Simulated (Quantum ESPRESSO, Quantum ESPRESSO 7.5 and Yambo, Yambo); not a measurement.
# Quasiparticle gap of Mg2Ge (Fm-3m) in Yambo

Aim: the G0W0 gap of Mg2Ge (Fm-3m) on PBE, step by step.

Main program and level: Quantum ESPRESSO 7.5 and Yambo 5.3.0; PBE and many-body steps on it, plane waves.

The database entry behind the starting cell differs from later determinations by our own check (0.1 to 0.3 % short, probably kX units), so it need not match the best structure at ambient conditions.

## 1. Set-up

The structure is cubic, space group Fm-3m (No. 225). Conventional cell: a = 6.378 Å, b = 6.378 Å, c = 6.378 Å, α = 90.00°, β = 90.00°, γ = 90.00°. Nearest to Mg lie 4 Ge at 2.76 Å. Nearest to Ge lie 8 Mg at 2.76 Å. Farther neighbours are not listed.

The cell and positions come from the Crystallography Open Database and are kept as given unless a step says otherwise.

## 2. Ground state

This step: Quantum ESPRESSO 7.5; DFT, PBE, plane waves, norm-conserving pseudopotentials.

The ground-state density comes first.

Contents of pw.in:

```
&control
  calculation = 'scf'
  prefix = 'x'
  outdir = 'o'
  pseudo_dir = 'pseudo'
/
&system
  ibrav = 0
  nat = 3
  ntyp = 2
  ecutwfc = 76.0
  nbnd = 22
  force_symmorphic = .true.
/
&electrons
  conv_thr = 1e-10
  electron_maxstep = 80
  mixing_beta = 0.5
/
ATOMIC_SPECIES
  Mg 24.305 Mg.upf
  Ge 72.63 Ge.upf
CELL_PARAMETERS angstrom
  0.0000000000 3.1890000000 3.1890000000
  3.1890000000 0.0000000000 3.1890000000
  3.1890000000 3.1890000000 -0.0000000000
ATOMIC_POSITIONS crystal
  Mg 0.2500000000 0.2500000000 0.2500000000
  Mg 0.7500000000 0.7500000000 0.7500000000
  Ge 0.0000000000 0.0000000000 0.0000000000
K_POINTS automatic
  6 6 6 0 0 0
```

Command:

```
$ OMP_NUM_THREADS=1 mpirun -n 4 pw.x -nk 4 -in pw.in > pw.out
```

The log of the run:

```text
Program PWSCF v.7.5 starts

     This program is part of the open-source Quantum ESPRESSO suite
     for quantum simulation of materials; please cite
         "P. Giannozzi et al., J. Phys.:Condens. Matter 21 395502 (2009);
         "P. Giannozzi et al., J. Phys.:Condens. Matter 29 465901 (2017);
         "P. Giannozzi et al., J. Chem. Phys. 152 154105 (2020);
     in publications or presentations arising from this work. More details at
     Message from routine setup:
     using ibrav=0 with symmetry is DISCOURAGED, use correct ibrav instead

     G-vector sticks info

     bravais-lattice index     =            0
     lattice parameter (alat)  =       8.5225  a.u.
     unit-cell volume          =     437.7137 (a.u.)^3
     number of atoms/cell      =            3
     number of atomic types    =            2
     number of electrons       =        34.00
     number of Kohn-Sham states=           22
     kinetic-energy cutoff     =      76.0000  Ry
     charge density cutoff     =     304.0000  Ry
     scf convergence threshold =      1.0E-10
     mixing beta               =       0.5000
     number of iterations used =            8  plain     mixing
     Exchange-correlation= PBE
                           (   1   4   3   4   0   0   0)

     celldm(1)=   8.522527  celldm(2)=   0.000000  celldm(3)=   0.000000
     celldm(4)=   0.000000  celldm(5)=   0.000000  celldm(6)=   0.000000

     crystal axes: (cart. coord. in units of alat)
               a(1) = (   0.000000   0.707107   0.707107 )
               a(2) = (   0.707107   0.000000   0.707107 )
               a(3) = (   0.707107   0.707107  -0.000000 )

     reciprocal axes: (cart. coord. in units 2 pi/alat)
               b(1) = ( -0.707107  0.707107  0.707107 )
               b(2) = (  0.707107 -0.707107  0.707107 )
               b(3) = (  0.707107  0.707107 -0.707107 )
     Pseudo is Norm-conserving, Zval = 10.0
     Generated using ONCVPSP code by D. R. Hamann
     Using radial grid of 1510 points,  4 beta functions with:
     Pseudo is Norm-conserving + core correction, Zval = 14.0
     Generated using ONCVPSP code by D. R. Hamann
     Using radial grid of 1560 points,  6 beta functions with:
     Mg               10.00    24.30500     Mg( 1.00)
     Ge               14.00    72.63000     Ge( 1.00)

     48 Sym. Ops., with inversion, found

   Cartesian axes

     site n.     atom                  positions (alat units)
         1        Mg     tau(   1) = (   0.3535534   0.3535534   0.3535534  )
         2        Mg     tau(   2) = (   1.0606602   1.0606602   1.0606602  )
         3        Ge     tau(   3) = (   0.0000000   0.0000000   0.0000000  )

     number of k points=    16
                       cart. coord. in units 2pi/alat
        k(    1) = (   0.0000000   0.0000000   0.0000000), wk =   0.0092593
        k(    2) = (   0.1178511   0.1178511  -0.1178511), wk =   0.0740741
        k(    3) = (   0.2357023   0.2357023  -0.2357023), wk =   0.0740741
        k(    4) = (  -0.3535534  -0.3535534   0.3535534), wk =   0.0370370
        k(    5) = (   0.2357023   0.0000000  -0.0000000), wk =   0.0555556
        k(    6) = (   0.3535534   0.1178511  -0.1178511), wk =   0.2222222
        k(    7) = (  -0.2357023  -0.4714045   0.4714045), wk =   0.2222222
        k(    8) = (  -0.1178511  -0.3535534   0.3535534), wk =   0.2222222
        k(    9) = (   0.0000000  -0.2357023   0.2357023), wk =   0.1111111
        k(   10) = (   0.4714045   0.0000000  -0.0000000), wk =   0.0555556
     [... 4 further rows ...]
        k(   15) = (  -0.1178511  -0.3535534   0.5892557), wk =   0.2222222
        k(   16) = (  -0.7071068   0.2357023   0.0000000), wk =   0.1111111

     Dense  grid:    39189 G-vectors     FFT dimensions: (  48,  48,  48)

     Initial potential from superposition of free atoms

     starting charge      33.9976, renormalised to      34.0000
     Starting wfcs are   19 randomized atomic wfcs +    3 random wfcs

     per-process dynamical memory:    31.4 Mb

     Self-consistent Calculation

     iteration #  1     ecut=    76.00 Ry     beta= 0.50

     Threshold (ethr) on eigenvalues was too large:
     Diagonalizing with lowered threshold

     total energy              =    -416.26627846 Ry
     estimated scf accuracy    <       0.11839334 Ry

     iteration #  2     ecut=    76.00 Ry     beta= 0.50

     total energy              =    -416.28402732 Ry
     estimated scf accuracy    <       0.00617483 Ry

     iteration #  3     ecut=    76.00 Ry     beta= 0.50

     total energy              =    -416.28440539 Ry
     estimated scf accuracy    <       0.00110086 Ry

     iteration #  4     ecut=    76.00 Ry     beta= 0.50

     total energy              =    -416.28445909 Ry
     estimated scf accuracy    <       0.00004973 Ry

     iteration #  5     ecut=    76.00 Ry     beta= 0.50

     total energy              =    -416.28446435 Ry
     estimated scf accuracy    <       0.00000283 Ry

     iteration #  6     ecut=    76.00 Ry     beta= 0.50

     total energy              =    -416.28446502 Ry
     estimated scf accuracy    <       0.00000019 Ry

     iteration #  7     ecut=    76.00 Ry     beta= 0.50

     total energy              =    -416.28446504 Ry
     estimated scf accuracy    <          4.6E-09 Ry

     iteration #  8     ecut=    76.00 Ry     beta= 0.50

     total energy              =    -416.28446504 Ry
     estimated scf accuracy    <          1.7E-09 Ry

     iteration #  9     ecut=    76.00 Ry     beta= 0.50

     total energy              =    -416.28446505 Ry
     estimated scf accuracy    <          1.8E-10 Ry

     iteration # 10     ecut=    76.00 Ry     beta= 0.50

     End of self-consistent calculation

          k = 0.0000 0.0000 0.0000 (  4909 PWs)   bands (ev):

   -68.9067 -68.9038 -35.6817 -35.6817 -35.6817 -35.6680 -35.6680 -35.6680
   -16.4560 -16.4560 -16.4560 -16.4361 -16.4361  -2.5149   7.2526   7.2526
     7.2526   8.2943  10.0607  10.0607  10.0607  13.4079

          k = 0.1179 0.1179-0.1179 (  4894 PWs)   bands (ev):

   -68.9065 -68.9040 -35.6808 -35.6808 -35.6807 -35.6689 -35.6689 -35.6688
   -16.4560 -16.4558 -16.4558 -16.4361 -16.4361  -2.2857   5.3283   6.9979
     6.9979   8.8653  10.4707  10.4707  11.0087  12.3836

          k = 0.2357 0.2357-0.2357 (  4879 PWs)   bands (ev):

   -68.9060 -68.9045 -35.6784 -35.6782 -35.6782 -35.6715 -35.6714 -35.6714
   -16.4560 -16.4552 -16.4552 -16.4359 -16.4359  -1.6963   3.3065   6.6463
     6.6463   8.4388  10.2794  10.2794  12.3501  13.2925

          k =-0.3536-0.3536 0.3536 (  4910 PWs)   bands (ev):

     [... further k-points ...]

     highest occupied, lowest unoccupied level (ev):     7.2526    7.3845

!    total energy              =    -416.28446505 Ry
     estimated scf accuracy    <          2.3E-11 Ry

     The total energy is the sum of the following terms:
     one-electron contribution =    -278.25870379 Ry
     hartree contribution      =     143.37487272 Ry
     xc contribution           =     -75.41843769 Ry
     ewald contribution        =    -205.98219628 Ry

     convergence has been achieved in  10 iterations

     XML data file, charge density, pseudopotentials, collected wavefunctions

=------------------------------------------------------------------------------=
   JOB DONE.
=------------------------------------------------------------------------------=
```

It took 8.4 s on 4 MPI ranks of Arm Neoverse V1, shared host; peak memory 0.3 GiB.

Numbers from this step:

| Quantity | Value |
| --- | --- |
| total energy | -5663.8387 eV |
| gap | 0.1319 eV |
| k of the valence top | 0, 0, 0 |
| k of the conduction bottom | 0, -0.5, -0.5 |
| least direct gap | 1.042 eV |

The gap is indirect, with the least direct gap 0.91 eV higher.

## 3. Bands along the symmetry lines

Levels along a band path, at the cheap level, show where the edges lie and whether the meshes to come will hold them.

Contents of pw.in:

```
&control
  calculation = 'bands'
  prefix = 'x'
  outdir = 'o'
  pseudo_dir = 'pseudo'
/
&system
  ibrav = 0
  nat = 3
  ntyp = 2
  ecutwfc = 76.0
  nbnd = 23
  force_symmorphic = .true.
/
&electrons
  conv_thr = 1e-9
  electron_maxstep = 80
  diago_full_acc = .true.
  diago_thr_init = 5e-6
/
ATOMIC_SPECIES
  Mg 24.305 Mg.upf
  Ge 72.63 Ge.upf
CELL_PARAMETERS angstrom
  0.0000000000 3.1890000000 3.1890000000
  3.1890000000 0.0000000000 3.1890000000
  3.1890000000 3.1890000000 -0.0000000000
ATOMIC_POSITIONS crystal
  Mg 0.2500000000 0.2500000000 0.2500000000
  Mg 0.7500000000 0.7500000000 0.7500000000
  Ge 0.0000000000 0.0000000000 0.0000000000
K_POINTS crystal
  50
  0.00000000 0.00000000 0.00000000 1
  0.06250000 0.00000000 0.06250000 1
  0.12500000 0.00000000 0.12500000 1
  0.18750000 0.00000000 0.18750000 1
  0.25000000 0.00000000 0.25000000 1
  0.31250000 0.00000000 0.31250000 1
  0.37500000 0.00000000 0.37500000 1
  0.43750000 0.00000000 0.43750000 1
  0.50000000 0.00000000 0.50000000 1
  0.51562500 0.03125000 0.51562500 1
  0.53125000 0.06250000 0.53125000 1
  0.54687500 0.09375000 0.54687500 1
  0.56250000 0.12500000 0.56250000 1
  0.57812500 0.15625000 0.57812500 1
  0.59375000 0.18750000 0.59375000 1
  0.60937500 0.21875000 0.60937500 1
  0.62500000 0.25000000 0.62500000 1
  0.37500000 0.37500000 0.75000000 1
  0.32812500 0.32812500 0.65625000 1
  0.28125000 0.28125000 0.56250000 1
  0.23437500 0.23437500 0.46875000 1
  0.18750000 0.18750000 0.37500000 1
  0.14062500 0.14062500 0.28125000 1
  0.09375000 0.09375000 0.18750000 1
  0.04687500 0.04687500 0.09375000 1
  0.00000000 0.00000000 0.00000000 1
  0.06250000 0.06250000 0.06250000 1
  0.12500000 0.12500000 0.12500000 1
  0.18750000 0.18750000 0.18750000 1
  0.25000000 0.25000000 0.25000000 1
  0.31250000 0.31250000 0.31250000 1
  0.37500000 0.37500000 0.37500000 1
  0.43750000 0.43750000 0.43750000 1
  0.50000000 0.50000000 0.50000000 1
  0.50000000 0.46875000 0.53125000 1
  0.50000000 0.43750000 0.56250000 1
  0.50000000 0.40625000 0.59375000 1
  0.50000000 0.37500000 0.62500000 1
  0.50000000 0.34375000 0.65625000 1
  0.50000000 0.31250000 0.68750000 1
  0.50000000 0.28125000 0.71875000 1
  0.50000000 0.25000000 0.75000000 1
  0.50000000 0.21875000 0.71875000 1
  0.50000000 0.18750000 0.68750000 1
  0.50000000 0.15625000 0.65625000 1
  0.50000000 0.12500000 0.62500000 1
  0.50000000 0.09375000 0.59375000 1
  0.50000000 0.06250000 0.56250000 1
  0.50000000 0.03125000 0.53125000 1
  0.50000000 0.00000000 0.50000000 1
```

The log of the run:

```text
[banner, memory and clock lines left out]
Program PWSCF v.7.5 starts

     Atomic positions and unit cell read from directory:
     o/x.save/

     Message from routine setup:
     using ibrav=0 with symmetry is DISCOURAGED, use correct ibrav instead

     G-vector sticks info

     bravais-lattice index     =            0
     lattice parameter (alat)  =       8.5225  a.u.
     unit-cell volume          =     437.7137 (a.u.)^3
     number of atoms/cell      =            3
     number of atomic types    =            2
     number of electrons       =        34.00
     number of Kohn-Sham states=           23
     kinetic-energy cutoff     =      76.0000  Ry
     charge density cutoff     =     304.0000  Ry
     Exchange-correlation= PBE
                           (   1   4   3   4   0   0   0)

     celldm(1)=   8.522527  celldm(2)=   0.000000  celldm(3)=   0.000000
     celldm(4)=   0.000000  celldm(5)=   0.000000  celldm(6)=   0.000000

     crystal axes: (cart. coord. in units of alat)
               a(1) = (   0.000000   0.707107   0.707107 )
               a(2) = (   0.707107   0.000000   0.707107 )
               a(3) = (   0.707107   0.707107  -0.000000 )

     reciprocal axes: (cart. coord. in units 2 pi/alat)
               b(1) = ( -0.707107  0.707107  0.707107 )
               b(2) = (  0.707107 -0.707107  0.707107 )
               b(3) = (  0.707107  0.707107 -0.707107 )
     Pseudo is Norm-conserving, Zval = 10.0
     Generated using ONCVPSP code by D. R. Hamann
     Using radial grid of 1510 points,  4 beta functions with:
     Pseudo is Norm-conserving + core correction, Zval = 14.0
     Generated using ONCVPSP code by D. R. Hamann
     Using radial grid of 1560 points,  6 beta functions with:
     Mg               10.00    24.30500     Mg( 1.00)
     Ge               14.00    72.63000     Ge( 1.00)

     48 Sym. Ops., with inversion, found

   Cartesian axes

     site n.     atom                  positions (alat units)
         1        Mg     tau(   1) = (   0.3535534   0.3535534   0.3535534  )
         2        Mg     tau(   2) = (   1.0606602   1.0606602   1.0606602  )
         3        Ge     tau(   3) = (   0.0000000   0.0000000   0.0000000  )

     number of k points=    50
                       cart. coord. in units 2pi/alat
        k(    1) = (   0.0000000   0.0000000   0.0000000), wk =   0.0400000
        k(    2) = (   0.0000000   0.0883883   0.0000000), wk =   0.0400000
        k(    3) = (   0.0000000   0.1767767   0.0000000), wk =   0.0400000
[...]
[... 38 further rows ...]
        k(   49) = (   0.0441942   0.7071068   0.0000000), wk =   0.0400000
        k(   50) = (   0.0000000   0.7071068   0.0000000), wk =   0.0400000

     Dense  grid:    39189 G-vectors     FFT dimensions: (  48,  48,  48)

     The potential is recalculated from file :
     o/x.save/charge-density

     Starting wfcs are   19 randomized atomic wfcs +    4 random wfcs

     Band Structure Calculation

     End of band structure calculation

          k = 0.0000 0.0000 0.0000 (  4909 PWs)   bands (ev):

   -68.9067 -68.9038 -35.6818 -35.6818 -35.6818 -35.6680 -35.6680 -35.6680
   -16.4559 -16.4559 -16.4559 -16.4360 -16.4360  -2.5149   7.2526   7.2526
     7.2526   8.2943  10.0607  10.0607  10.0607  13.3779  13.4079

          k = 0.0000 0.0884 0.0000 (  4933 PWs)   bands (ev):

   -68.9067 -68.9038 -35.6818 -35.6818 -35.6812 -35.6687 -35.6681 -35.6681
[...]
7.0954   8.8258   9.8886  10.2875  10.2875  12.5798  13.4323

          k = 0.0000 0.1768 0.0000 (  4913 PWs)   bands (ev):

[...]
6.7361   9.4917   9.5893  10.8496  10.8496  11.6206  13.5949

          k = 0.0000 0.2652-0.0000 (  4905 PWs)   bands (ev):

[...]
k =-0.0000 0.4419 0.0000 (  4905 PWs)   bands (ev):

[...]
k = 0.0000 0.5303-0.0000 (  4908 PWs)   bands (ev):

[...]
k =-0.0000 0.6187 0.0000 (  4892 PWs)   bands (ev):

[...]
k = 0.5303 0.5303-0.0000 (  4914 PWs)   bands (ev):

[...]
k = 0.1326 0.7071-0.0000 (  4902 PWs)   bands (ev):

[...]
k = 0.0884 0.7071-0.0000 (  4888 PWs)   bands (ev):

[...]
k = 0.0442 0.7071 0.0000 (  4894 PWs)   bands (ev):

[...]
5.1904   7.4610   7.8793  14.9482  15.1876  15.6753  16.2310

          k = 0.0000 0.7071 0.0000 (  4880 PWs)   bands (ev):

   -68.9057 -68.9048 -35.6851 -35.6835 -35.6835 -35.6662 -35.6662 -35.6652
   -16.4573 -16.4538 -16.4538 -16.4367 -16.4349  -0.8071   2.7031   5.2303
     5.2303   7.3845   7.7921  15.1776  15.1776  16.1801  16.2843

     XML data file, pseudopotentials, collected wavefunctions
```

The job ended after 6.3 s (4 MPI ranks; peak memory 0.24 GiB; 25 s of CPU time).

Numbers from this step:

| Quantity | Value |
| --- | --- |
| gap | 0.1318 eV |
| k of the valence top | 0, 0, 0 |
| k of the conduction bottom | 0.5, 0, 0.5 |
| least direct gap | 1.042 eV |

The gap is 0.132 eV, as in the run before at this level.

Electronic bands along the path, in eV, zero at the top of the highest filled band:

| point | band 14 | band 15 | band 16 | band 17 | band 18 | band 19 | band 20 | band 21 |
| --- | --- | --- | --- | --- | --- | --- | --- | --- |
| Γ | -9.77 | 0.00 | 0.00 | 0.00 | 1.04 | 2.81 | 2.81 | 2.81 |
| halfway | -9.10 | -2.74 | -1.30 | -1.30 | 1.36 | 1.74 | 5.12 | 5.12 |
| X | -8.06 | -4.55 | -2.02 | -2.02 | 0.13 | 0.54 | 7.92 | 7.92 |
| halfway | -8.05 | -4.44 | -2.67 | -1.94 | 0.37 | 1.35 | 7.19 | 7.23 |
| U | -8.08 | -4.11 | -3.53 | -1.69 | 0.70 | 3.12 | 6.05 | 6.10 |
| jump to K | -8.08 | -4.11 | -3.53 | -1.69 | 0.70 | 3.12 | 6.05 | 6.10 |
| halfway | -9.04 | -3.17 | -2.01 | -0.40 | 2.28 | 3.60 | 3.67 | 3.70 |
| Γ | -9.77 | 0.00 | 0.00 | 0.00 | 1.04 | 2.81 | 2.81 | 2.81 |
| halfway | -9.27 | -3.01 | -0.45 | -0.45 | 1.40 | 3.25 | 3.25 | 4.78 |
| L | -8.52 | -4.87 | -0.74 | -0.74 | 1.00 | 2.75 | 2.75 | 4.84 |
| halfway | -8.30 | -4.48 | -2.61 | -1.52 | 2.26 | 2.37 | 4.72 | 5.33 |
| W | -8.03 | -3.69 | -3.69 | -2.72 | 2.78 | 3.73 | 3.78 | 3.78 |
| halfway | -8.04 | -4.33 | -2.73 | -2.43 | 1.13 | 1.64 | 5.87 | 6.34 |
| X | -8.06 | -4.55 | -2.02 | -2.02 | 0.13 | 0.54 | 7.92 | 7.92 |

The electronic bands as a text plot (rows in eV, shown from -8.0 to 4.1 only):

```
    3.9 |                     +++++++      +         +   +++
    3.3 |  ++             +      ++      ++++       +    + +
    2.8 |++              +         ++++++++  +++++++   ++++ +
    2.3 |  +++                  +++                 +++++  +
    1.8 |    +++        +     ++   ++    ++         ++      ++
    1.3 | +   ++       +    ++       +  +  +++++  ++         ++
    0.8 |+      +++++ +  +++          ++        ++            +++
    0.3 |         +++++++                                      ++
   -0.2 |**                     ************
   -0.7 | ****                **   ***  *   ********
   -1.2 |  ** **           ***   **      **       ****
   -1.7 |       ***    ****        **               * **
   -2.2 |    *     ****         *          *         *  *    ****
   -2.7 |     **       **     ** **                   *  ******
   -3.2 |       **       *  **  *           *          **   *
   -3.7 |                 ******             **          ***
   -4.2 |         ***  ****                    *       **   ***
   -4.7 |            **                         *******        **
   -5.2 |
   -5.7 |
   -6.2 |
   -6.7 |
   -7.2 |
   -7.7 |
         Γ           X  U|K            Γ         L        W     X
```

(Continued in part 2 of 3.)

[Paths, hosts, dates, memory and timing lines, banners, echoed tables and standing remarks are left out of the program output.]

[Logs are printed without paths, hosts, clocks, repeated set-up lines and the standing remarks that a program may print on its own settings, such as how far it seeks lower states.]

[Runs of the session that timed out or met a known fault of the program may be left out.]

[Hosts, paths, dates, database ids (printed as entryN), source tags and the programs' standing remarks are cut or masked in the printed files.]
